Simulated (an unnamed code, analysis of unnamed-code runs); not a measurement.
# Si (Fd-3m):Se_Si, thermodynamic levels from a 64-atom cell

Charge states of Se_Si in Si (Fd-3m), set against the band edges. Model: a cell of 64 host atoms with 1 Si taken out and 1 Se put in.

Method: place-levels on r2SCAN runs: charge-transition levels and formation energies with image-charge correction and potential alignment at the atomic sites, in the unnamed code.

The experiments to compare with:

For Si, diamond cubic (unstructured n-type silicon wafer, reference for black silicon, 300 K), “Enhanced near-infrared absorber: two-step fabricated structured black silicon and its device application” (2018, pmc:6179974) gives, by absorptance spectroscopy with Tauc analysis: band gap (indirect optical gap from Tauc plot of Kubelka-Munk function) 1.12 eV [Extrapolated Tauc tangent of Kubelka-Munk function at room temperature; phonon-assisted …].

### Step 1. Set-up

The cell holds 64 atoms: 63 Si and 1 Se. Its edges and angles: a = 10.888 Å, b = 10.888 Å, c = 10.888 Å, α = 90.0°, β = 90.0°, γ = 90.0°. It derives from Si (space group Fd-3m). Nearest the centre at fractional (0.500, 0.500, 0.500): Se57 at 0.00 Å, Si16 at 2.36 Å, Si38 at 2.36 Å, Si23 at 2.36 Å, Si61 at 2.36 Å, Si42 at 3.85 Å, Si28 at 3.85 Å, Si27 at 3.85 Å.

The host's dielectric constants go in as inputs: 13.23 for the electrons alone, 13.23 with the ions, computed on the host (DFPT, PBEsol, on the LDA cell), and a cell off the functional's own equilibrium shifts the ionic part.

The cell's shortest repeat is 10.9 Å.

### Step 2. The runs of each charge state

A transition level is the Fermi level at which two charge states cost the same, so each charge needs its own total energy, at its own relaxed structure.

Random displacements of about 0.05 Å break the site symmetry at the start, so that the relaxation can reach a distorted minimum if there is one. Forces are taken at the zone centre alone. The cell holds 1 electron fewer than the neutral one, with a uniform background that keeps it neutral on the whole. The electron count is odd, so at least one spin is unpaired; this run locks the moment at 1 μB.

The sampling was tested on the host first: at the k-points planned (1x1x1 Gamma-centred) its energy lies 0.102 eV an atom from the dense-mesh value, so the final energies take a denser sampling.

One state's input; the others differ in charge, spin, start and seed, and in occupations where the table says so.

qp1_M1.relax_smeared/input.yaml

```yaml
crystal:
  lattice:
    - [10.88849286, 0.0, 0.0]
    - [0.0, 10.88849286, 0.0]
    - [0.0, 0.0, 10.88849286]
  atoms:
    - { symbol: Si, position: [0.0, 0.0, 0.0] }
    - { symbol: Si, position: [0.0, 0.25, 0.25] }
[... 9 atom lines left out ...]
    - { symbol: Si, position: [0.25, 0.25, 0.5] }
[... 3 atom lines left out ...]
    - { symbol: Si, position: [0.375, 0.375, 0.625] }
[... 2 atom lines left out ...]
    - { symbol: Si, position: [0.25, 0.5, 0.25] }
[... 3 atom lines left out ...]
    - { symbol: Si, position: [0.375, 0.625, 0.375] }
[... 3 atom lines left out ...]
    - { symbol: Si, position: [0.25, 0.5, 0.75] }
    - { symbol: Si, position: [0.25, 0.75, 0.5] }
[... 5 atom lines left out ...]
    - { symbol: Si, position: [0.5, 0.25, 0.25] }
[... 3 atom lines left out ...]
    - { symbol: Si, position: [0.625, 0.375, 0.375] }
[... 3 atom lines left out ...]
    - { symbol: Si, position: [0.5, 0.25, 0.75] }
[... 1 atom line left out ...]
    - { symbol: Si, position: [0.75, 0.25, 0.5] }
    - { symbol: Si, position: [0.625, 0.125, 0.625] }
    - { symbol: Si, position: [0.625, 0.375, 0.875] }
[... 3 atom lines left out ...]
    - { symbol: Si, position: [0.5, 0.75, 0.25] }
    - { symbol: Si, position: [0.75, 0.5, 0.25] }
[... 1 atom line left out ...]
    - { symbol: Si, position: [0.625, 0.625, 0.125] }
[... 3 atom lines left out ...]
    - { symbol: Se, position: [0.5, 0.5, 0.5] }
    - { symbol: Si, position: [0.5, 0.75, 0.75] }
    - { symbol: Si, position: [0.75, 0.5, 0.75] }
    - { symbol: Si, position: [0.75, 0.75, 0.5] }
    - { symbol: Si, position: [0.625, 0.625, 0.625] }
[... 2 atom lines left out ...]
    - { symbol: Si, position: [0.875, 0.875, 0.625] }
  host:
    repeats: [2, 2, 2]
    atoms:
      - { symbol: Si, position: [0.0, 0.0, 0.0] }
      - { symbol: Si, position: [0.0, 0.5, 0.5] }
      # ... 6 more atoms of the perfect host
total_charge: 1
basis:
  ecutwfc: 500
  xc_grid: 2
hamiltonian:
  xc: r2scan
kpoints:
  mp_grid: { grid: [1, 1, 1] }
magnetization:
  spin_polarized: true
  initial_magnetization: 1
  spin_locking: { lock_magnetization: hard }
scf:
  occupations: { method: fermi_dirac, width: 0.01 }
  max_iter: 80
output:
  forces: true
  charged_corrections:
    epsilon: 13.23
    static_epsilon: 13.23
    defect_position: [0.5, 0.5, 0.5]
relax:
  f_tol: 0.01
  max_steps: 80
  random_displacement: { amplitude: 0.05, seed: 6416 }
checkpoint:
  write: "../qp1_M1.relax_smeared.run"
  compress: false
  write_wavefunctions: true
  write_every: 100000
```

The run is started by

```
$ dft run input.yaml --threads 4 --pin off --max-ram 8478MiB --backend cpu --events-out ev --progress --plain --runs-dir out
```

The relaxed structure is kept and the sampling changed to a 2×2×2 shifted mesh.

The run of this state that the levels use, under r2SCAN:

qp1_M1.point/input.yaml

```yaml
crystal:
  checkpoint: "../qp1_M1.relax_smeared.run"
  host: checkpoint
total_charge: 1
basis:
  ecutwfc: 500
  xc_grid: 2
hamiltonian:
  xc: r2scan
kpoints:
  mp_grid: { grid: [2, 2, 2], shift: [0.5, 0.5, 0.5] }
magnetization:
  spin_polarized: true
  initial_magnetization: 1
  spin_locking: { lock_magnetization: hard }
scf:
  occupations: { method: fermi_dirac, width: 0.01 }
  max_iter: 80
output:
  forces: true
  eigenvalues: true
  charged_corrections:
    epsilon: 13.23
    static_epsilon: 13.23
    defect_position: [0.5, 0.5, 0.5]
  eigenstates: { localisation: true }
  populations: true
  efg: {}
checkpoint:
  read: "../qp1_M1.relax_smeared.run"
  write: "../qp1_M1.point.run"
  compress: false
  write_wavefunctions: false
  write_every: 100000
```

Relaxations under r2SCAN at the zone centre alone; times on 4 threads of Intel Xeon 6975P-C (Granite Rapids), shared host:

```csv
charge,moment (μB),occupations,outcome,steps,largest displacement against the far atoms (Å),time
0,0,fermi-dirac,converged,5,0.21,28 s
+1,1,fermi-dirac,converged,5,0.19,61 s
−1,1,fermi-dirac,converged,7,0.22,93 s
0,2,fermi-dirac,converged,7,0.20,1.7 min
```

Single points under r2SCAN at a 2×2×2 shifted mesh; times on 4 threads of Intel Xeon 6975P-C (Granite Rapids), shared host:

```csv
charge,moment (μB),occupations,outcome,time
0,0,fermi-dirac,converged,64 s
+1,1,fermi-dirac,converged,2.5 min
−1,1,fermi-dirac,converged,2.6 min
0,2,fermi-dirac,converged,3 min
```

Distances (Å) from Se57 to the nearest atoms after relaxation with r2SCAN:

```csv
charge,moment (μB),1.,2.,3.,4.,5.,6.
−1,1,Si 2.55,Si 2.55,Si 2.55,Si 2.63,Si 3.81,Si 3.81
0,0,Si 2.57,Si 2.57,Si 2.57,Si 2.57,Si 3.87,Si 3.87
0,2,Si 2.49,Si 2.49,Si 2.49,Si 2.70,Si 3.76,Si 3.76
+1,1,Si 2.54,Si 2.55,Si 2.55,Si 2.55,Si 3.87,Si 3.87
```

### Step 3. Placing the levels, r2SCAN

A charged cell interacts with its images and the background, and its potential has another zero than the host's. place-levels removes the first by a point-charge model, screened by the static dielectric constant since the ions have relaxed around the charge, and the second by comparing potentials at atoms far from the defect.

The host is a run of the defect-free crystal in the same cutoffs, grids and k-points, so that basis and sampling errors cancel in part in the differences. The host is run in a cell of 8 atoms on a matching mesh. Its band edges are searched through the zone by a band path, so the gap is smaller than, or equal to, that on the mesh. Chemical potentials are energies per atom of Si (diamond) and Se (trigonal (grey) selenium), run with the same functional and cutoff.

levels.point.yaml

```yaml
host:
  run: host.point.run
states: [q0.point.run, qp1_M1.point.run, qm1_M1.point.run, q0_M2.point.run]
geometry_from:
  q0.point.run: q0.relax_smeared.run
  qp1_M1.point.run: qp1_M1.relax_smeared.run
  qm1_M1.point.run: qm1_M1.relax_smeared.run
  q0_M2.point.run: q0_M2.relax_smeared.run
chemical_potentials:
  Si:
    energy: -639.066011
    dataset: "<sha256 of the dataset>"
  Se:
    energy: -5478.126621
    dataset: <sha256 of the dataset>
epsilon: 13.23
static_epsilon: 13.23
vertical:
  - { from: qp1_M1.point.run, to: qp1_M1.point_neutral.run }
  - { from: qm1_M1.point.run, to: qm1_M1.point_neutral.run }
```

The run is started by

```
$ dft place-levels levels.point.yaml -- --threads 4 --pin off --max-ram 8478MiB
```

Numbers of over 12 decimals in the logs are rounded to 6 here.

The program printed:

```text
[... repeated set-up lines and file paths are left out, and long positions are rounded to six places ...]
(+1/0) 0.569 eV above the valence edge, 0.201 eV under the conduction edge
(0/-1) 0.817 eV above the valence edge (+1.174 eV without the band-filling correction), in the conduction band
formation energy of charge +1: +0.869 eV with the Fermi level at the valence edge
formation energy of charge 0: +1.438 eV with the Fermi level at the valence edge
formation energy of charge -1: +2.255 eV with the Fermi level at the valence edge
vertical +1 to 0: no energy, since no alignment is typed
  the change from vertical[0].from (qp1_M1.point.run) to vertical[0].to (qp1_M1.point_neutral.run): by its spins about the atoms it stands at 0.500 0.500 0.499, with an rms radius of about 4.4 Å (2.5 2.5 2.5 Å across the planes of the cell's vectors); [...]
vertical -1 to 0: no energy, since no alignment is typed
  the change from vertical[1].from (qm1_M1.point.run) to vertical[1].to (qm1_M1.point_neutral.run): by its potential at epsilon 13.23 it stands at 0.518 0.518 0.517, with an rms radius of about 7.7 Å (4.5 4.5 4.5 Å across the planes of the cell's vectors); [...]
  edges by r2scan, gap 0.770 eV; the host is sampled to repeats of 30.80 Å
  the defect's cells are sampled to repeats of 30.80 Å, like sampling
  charge +1: -45744.4665 eV with its correction of +0.227 eV, at epsilon 13.23, aligned at sites: +0.0857 eV, mean over 35 atomic sites at or beyond 5.44 Å from the defect at [0.5000, 0.5000, 0.5000], with +0.000000 for the charge's moments and without [...]
  charge 0: +0.000 eV for its dipole among its images, +0.000 omitted
  charge -1: -45730.5703 eV with its correction of -0.008 eV, at epsilon 13.23, aligned at sites: +0.1500 eV, mean over 35 atomic sites at or beyond 5.44 Å from the defect at [0.5000, 0.5000, 0.5000], with +0.000000 for the charge's moments and without [...]
  states[2] (qm1_M1.point.run): levels filled in part (TS 0.007 eV): its energy is of no whole electron's
  charge 0: states[3] (q0_M2.point.run) stands 0.395 eV higher, with a moment of 2.00 μB against 0.00
  states[3] (q0_M2.point.run): levels filled in part (TS 0.005 eV): its energy is of no whole electron's
  of states[1] (qp1_M1.point.run): how wide its charge is, is not read beside other atoms or cores, and a band state would take no correction. [...]
  of states[2] (qm1_M1.point.run): it parts from the run at its places by a charge that spreads by about 4.5 Å along one vector (1.9 Å or more is wide), by its potential at epsilon 13.23, taken for that of held ions (one typed too small widens it), where the [...]
  of states[3] (q0_M2.point.run): its moments are held at its close (magnetization.spin_locking), by a field of 0.173 eV a Bohr magneton, and its energy and levels are of the state that this holds: a run that lets them go can end lower; [...]
  of vertical[0].from (qp1_M1.point.run): stability_check_not_made; [...]
  vertical[1].from (qm1_M1.point.run): levels filled in part (TS 0.007 eV): its energy is of no whole electron's
  of vertical[1].from (qm1_M1.point.run): stability_check_not_made; [...]
```

Elapsed: 0.38 s, on 4 threads of Intel Xeon 6975P-C (Granite Rapids), shared host.

Levels between the charges placed, in eV above the valence top:

```csv
,gap (eV),(+1/0),(0/−1)
r2SCAN,0.77,0.57,0.82
```

Corrections by state:

```csv
charge,moment (μB),image terms and alignment (eV),band filling (eV),ε used,"over the lowest of its charge, as the program ranks them, band filling apart (eV)"
+1,1.0,0.227,-,13.23,0.000
0,0.0,0.000,-,-,0.000
−1,1.0,-0.008,-0.357,13.23,0.000
0,2.0,0.000,-,-,0.395
```

The charged structures listed were also run neutral, and place-levels reads from each pair, by the potential or the spins, how wide the charge is by which they differ; that can be the carrier of either run.

```csv
charge,rms radius (Å),spread where it is widest against the cell (Å),wide from (Å),reading
+1,4.4,2.52,1.89,wide
−1,7.7,4.46,1.89,wide
```

The neutral runs of these pairs need not share the spin of the lowest neutral state, and very wide values only mean spread over the cell.

From the program's caveats on the states, each cut to its opening words:

- charge +1 (1 μB): how wide its charge is, is not read beside other atoms or cores, and a band state would take no correction
- charge +1 (1 μB), −1 (1 μB), 0 (2 μB): flagged: stability check not made
- charge −1 (1 μB): it parts from the run at its places by a charge that spreads by about 4.5 Å along one vector (1.9 Å or more is wide), by its potential at epsilon 13.23, taken [...]
- charge −1 (1 μB): a band-filling correction moves a carrier to the host's band edge, which changes its energy by -0.357 eV
- charge 0 (2 μB): its moments are held at its close (magnetization.spin_locking), by a field of 0.173 eV a Bohr magneton, and its energy and levels are of the state that this [...]

Chemical potentials of the elements' reference phases, run alike. Formation energy by charge state (elemental references; gap 0.77 eV):

```csv
charge,at valence top (eV),at conduction bottom (eV),correction included (eV)
+1,0.87,1.64,0.23
0,1.44,1.44,0.00
−1,2.25,1.48,-0.37
```

Fermi level (eV), lowest formation energy (eV) and a bar from the least value:
```
     0.00       0.87 
     0.07       0.94 ####
     0.14       1.01 #######
     0.21       1.08 ###########
     0.28       1.15 ###############
     0.35       1.22 ##################
     0.42       1.29 ######################
     0.49       1.36 ##########################
     0.56       1.43 ##############################
     0.63       1.44 ##############################
     0.70       1.44 ##############################
     0.77       1.44 ##############################
```

### Step 4. Outcome

- gap of the host: 0.77 eV (r2SCAN)
- level (plus 1/0): 0.57 eV above the valence top
- level (0/minus 1): 0.82 eV above the valence top, past the conduction bottom (1.17 eV above the valence top without the band-filling term)
- lowest of the charges placed, just above the valence top (0.02 eV): +1
- lowest of the charges placed, just below the conduction bottom (0.02 eV): 0
- lowest formation energy at mid-gap of the charges run, elemental references: 1.25 eV

In words: Of the charges placed (−1, 0 and +1), the lowest changes at 0.57 eV (+1/0) above the valence top, in a gap of 0.77 eV. (+1/0) lies nearer to a band edge than the share of the finite-size correction in it (0.23 eV), and that correction holds for a localised charge alone. Charges above +1 were not placed, so these runs say nothing of levels that involve them. States placed: +1 at 1 μB; 0 at 0 μB and 2 μB; −1 at 1 μB. Other spin states or structures, where not listed, weren't placed. The program finds carriers beyond a band edge of the host and adds a band-filling term at charge −1 (-0.36 eV); steps to such a charge show no bound level, and a defect level inside a band would be read the same way. Se is taken at its element; compounds, which aren't counted here, bound the chemical potentials and would shift these formation energies. Limits: r2SCAN makes the gap too small and tends to spread out bound carriers; force components of up to 0.21 eV/Å remain in a run at the final settings.

Comparison with the measured values:

| quantity | measured | r2SCAN |
| --- | --- | --- |
| band gap (least gap of the host) (eV) | 1.12 | 0.77 (-0.35 eV) |

Measured values from pmc:6179974 (2018).

**Verdict.** The band gap is off by -0.35 eV: fair agreement. Local and semilocal functionals usually give gaps below the measured ones. An optical gap can lie under the band gap by the exciton's binding. Zero-point and thermal motion shift the measured gap.

[Logs are printed without paths, hosts, clocks, repeated set-up lines and the standing remarks that a program may print on its own settings, such as how far it seeks lower states.]

[Hosts, paths, dates, database ids (printed as entryN), source tags and the programs' standing remarks are cut or masked in the printed files.]

[Where a table of states has a column of steps, it counts the stored structures, which are thinned; the runs took as many ionic steps or more.]

[A defect's name tells the site on which it was built; relaxed atoms can leave that site.]

[For some hosts the program warned that the k-mesh of the response run may be too coarse for force constants and the static dielectric constant; such warnings are not shown here.]
